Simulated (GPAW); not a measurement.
# BaMg2Sb2 (P-3m1): changed settings of a GW run in GPAW

Aim: change inputs of a GW run on BaMg2Sb2 (P-3m1) and see what moves.

Program: GPAW 26.7.0. Level of theory: LDA and many-body steps on it, plane waves. Results are calculated unless marked as measured.

Most raw output is cut from this account.

## (1) The starting structure

The structure is trigonal, space group P-3m1 (No. 164). The conventional cell has a = 4.770 Å, b = 4.770 Å, c = 8.100 Å, α = 90.00°, β = 90.00°, γ = 120.00°. Nearest to Ba lie 6 Sb at 3.51 Å. Nearest to Mg lie 4 Sb at 2.89 Å. Sb has 4 Mg at 2.89 Å and 3 Ba at 3.51 Å nearest. Farther neighbours are not listed.

As a file:

```cif
data_structure
_symmetry_space_group_name_H-M 'P 1'
_symmetry_Int_Tables_number 1
_cell_length_a 4.7700
_cell_length_b 4.7700
_cell_length_c 8.1000
_cell_angle_alpha 90.000
_cell_angle_beta 90.000
_cell_angle_gamma 120.000
_cell_volume 159.61
loop_
_atom_site_label
_atom_site_type_symbol
_atom_site_fract_x
_atom_site_fract_y
_atom_site_fract_z
_atom_site_occupancy
Ba1 Ba 0.00000 0.00000 0.00000 1
Mg2 Mg 0.33333 0.66667 0.62470 1
Mg3 Mg 0.66667 0.33333 0.37530 1
Sb4 Sb 0.33333 0.66667 0.26800 1
Sb5 Sb 0.66667 0.33333 0.73200 1
```

The cell and positions come from the Crystallography Open Database and are kept as given unless a step says otherwise. Spin-orbit coupling is left out unless a step names it.

## (2) Base

This step: GPAW 26.7.0; G0W0 on LDA, plane waves, PAW.

Now the one-shot GW correction: screening in the RPA, then the self-energy of the levels asked for.

run.py

```python
import json
import numpy as np
from gpaw.mpi import world
from gpaw.response.g0w0 import G0W0

gw = G0W0('full.gpw',
    filename='gw',
    kpts=[0, 2],
    bands=(28, 32),
    ecut=24,
    nbands=42,
    integrate_gamma='WS',
    ppa=True)
gw.calculate()
res = {mode: {k: v for k, v in r.items() if k != 'sigma_eskwn'}
       for mode, r in gw.all_results.items()}

if world.rank == 0:
    with open('result.json', 'w') as f:
        json.dump(res, f, default=lambda x: x.tolist())
```

On the command line:

```sh
> mpirun -n 4 gpaw python run.py
```

Elapsed: 15 s, on 4 MPI ranks of Arm Neoverse N1, shared host; peak memory 1.6 GiB.

This step gave:

* G0W0 gap on the points computed: 1.535 eV
* least direct G0W0 gap on the computed points: 2.143 eV
* Z at the valence top: 0.8017
* Z at the conduction bottom: 0.8084
* starting gap on the mesh: 1.039 eV
* k of the valence top: 0, 0, 0
* k of the conduction bottom: 0.3333, 0, 0

The gap on the mesh goes from 1.04 eV to 1.54 eV, a correction of +0.50 eV.

## (3) Fit frequency of the plasmon pole

Changes to run.py since step 2:

```diff
@@ -9,6 +9,7 @@
     bands=(28, 32),
-    ecut=24,
-    nbands=42,
+    ecut=32,
+    nbands=65,
     integrate_gamma='WS',
-    ppa=True)
+    ppa=True,
+    E0=5.0)
 gw.calculate()
```

On the command line:

```sh
> mpirun -n 4 gpaw python run.py
```

It took 24 s on 4 MPI ranks; peak memory 1.6 GiB; 95 s of CPU time.

Numbers from this step:

* G0W0 gap on the points computed: 1.371 eV
* least direct G0W0 gap on the computed points: 1.949 eV
* Z at the valence top: 0.7583
* Z at the conduction bottom: 0.7652
* starting gap on the mesh: 1.039 eV
* k of the valence top: 0, 0, 0
* k of the conduction bottom: 0.3333, 0, 0

Against G0W0 in GPAW (3×3×2 mesh, 42 bands, screening to 24 eV, Godby-Needs plasmon pole), the gap moves by −0.164 eV.

## (4) Unknown treatment of q = 0

Changes to run.py since step 3:

```diff
@@ -11,5 +11,4 @@
     nbands=65,
-    integrate_gamma='WS',
-    ppa=True,
-    E0=5.0)
+    integrate_gamma='analytic',
+    ppa=True)
 gw.calculate()
```

On the command line:

```sh
> mpirun -n 4 gpaw python run.py
```

Elapsed: 12 s, on 4 MPI ranks; peak memory 0.49 GiB.

The run stopped with an error after 12 s.

The fault put into this input: unknown treatment of q = 0.

## (5) Side by side

Times are wall times on 4 MPI ranks of Arm Neoverse N1, shared host, good to a factor of about two.

```
                              run   mesh  bands  screening cutoff (eV)  DFT gap (eV)  gap on the mesh (eV)  direct (eV)  time
                             base  3×3×2     42                     24         1.039                 1.535        2.143  15 s
fit frequency of the plasmon pole  3×3×2     65                     32         1.039                 1.371        1.949  24 s
```

## (6) Summary of results

| Property | Result |
| --- | --- |
| base | 1.535 eV |
| fit frequency of the plasmon pole | 1.371 eV |
| known limits | not at the basis limit; no spin-orbit coupling; coarse k mesh |

In words: Fit frequency of the plasmon pole: −0.164 eV against base (keys changed: ecut_chi, nbands and E0; the shift is their joint effect). Bands and cutoff are finite, so the gap is not at the basis limit. The miss can reach some tenths of an eV and take either sign; the mesh is an error of its own. These stock PAW sets were not made for GW. In the G0W0 runs levels were corrected at 2 k points alone, so a gap called «on the mesh» is the least over those, and an edge elsewhere would be missed. A denser mesh or path gives a starting gap of 0.78 eV: the GW mesh misses a band edge, so its gaps are not the fundamental one. The 3×3×2 mesh is coarse for this cell, which bears on the long-range parts of exchange and screening. The many-body steps are scalar-relativistic: spin-orbit coupling is not in them.

[Paths, hosts, dates, memory and timing lines, banners, echoed tables and standing remarks are left out of the program output.]

[Logs are printed without paths, hosts, clocks, repeated set-up lines and the standing remarks that a program may print on its own settings, such as how far it seeks lower states.]

[Runs of the session that timed out or met a known fault of the program may be left out.]

[Hosts, paths, dates, database ids (printed as entryN), source tags and the programs' standing remarks are cut or masked in the printed files.]
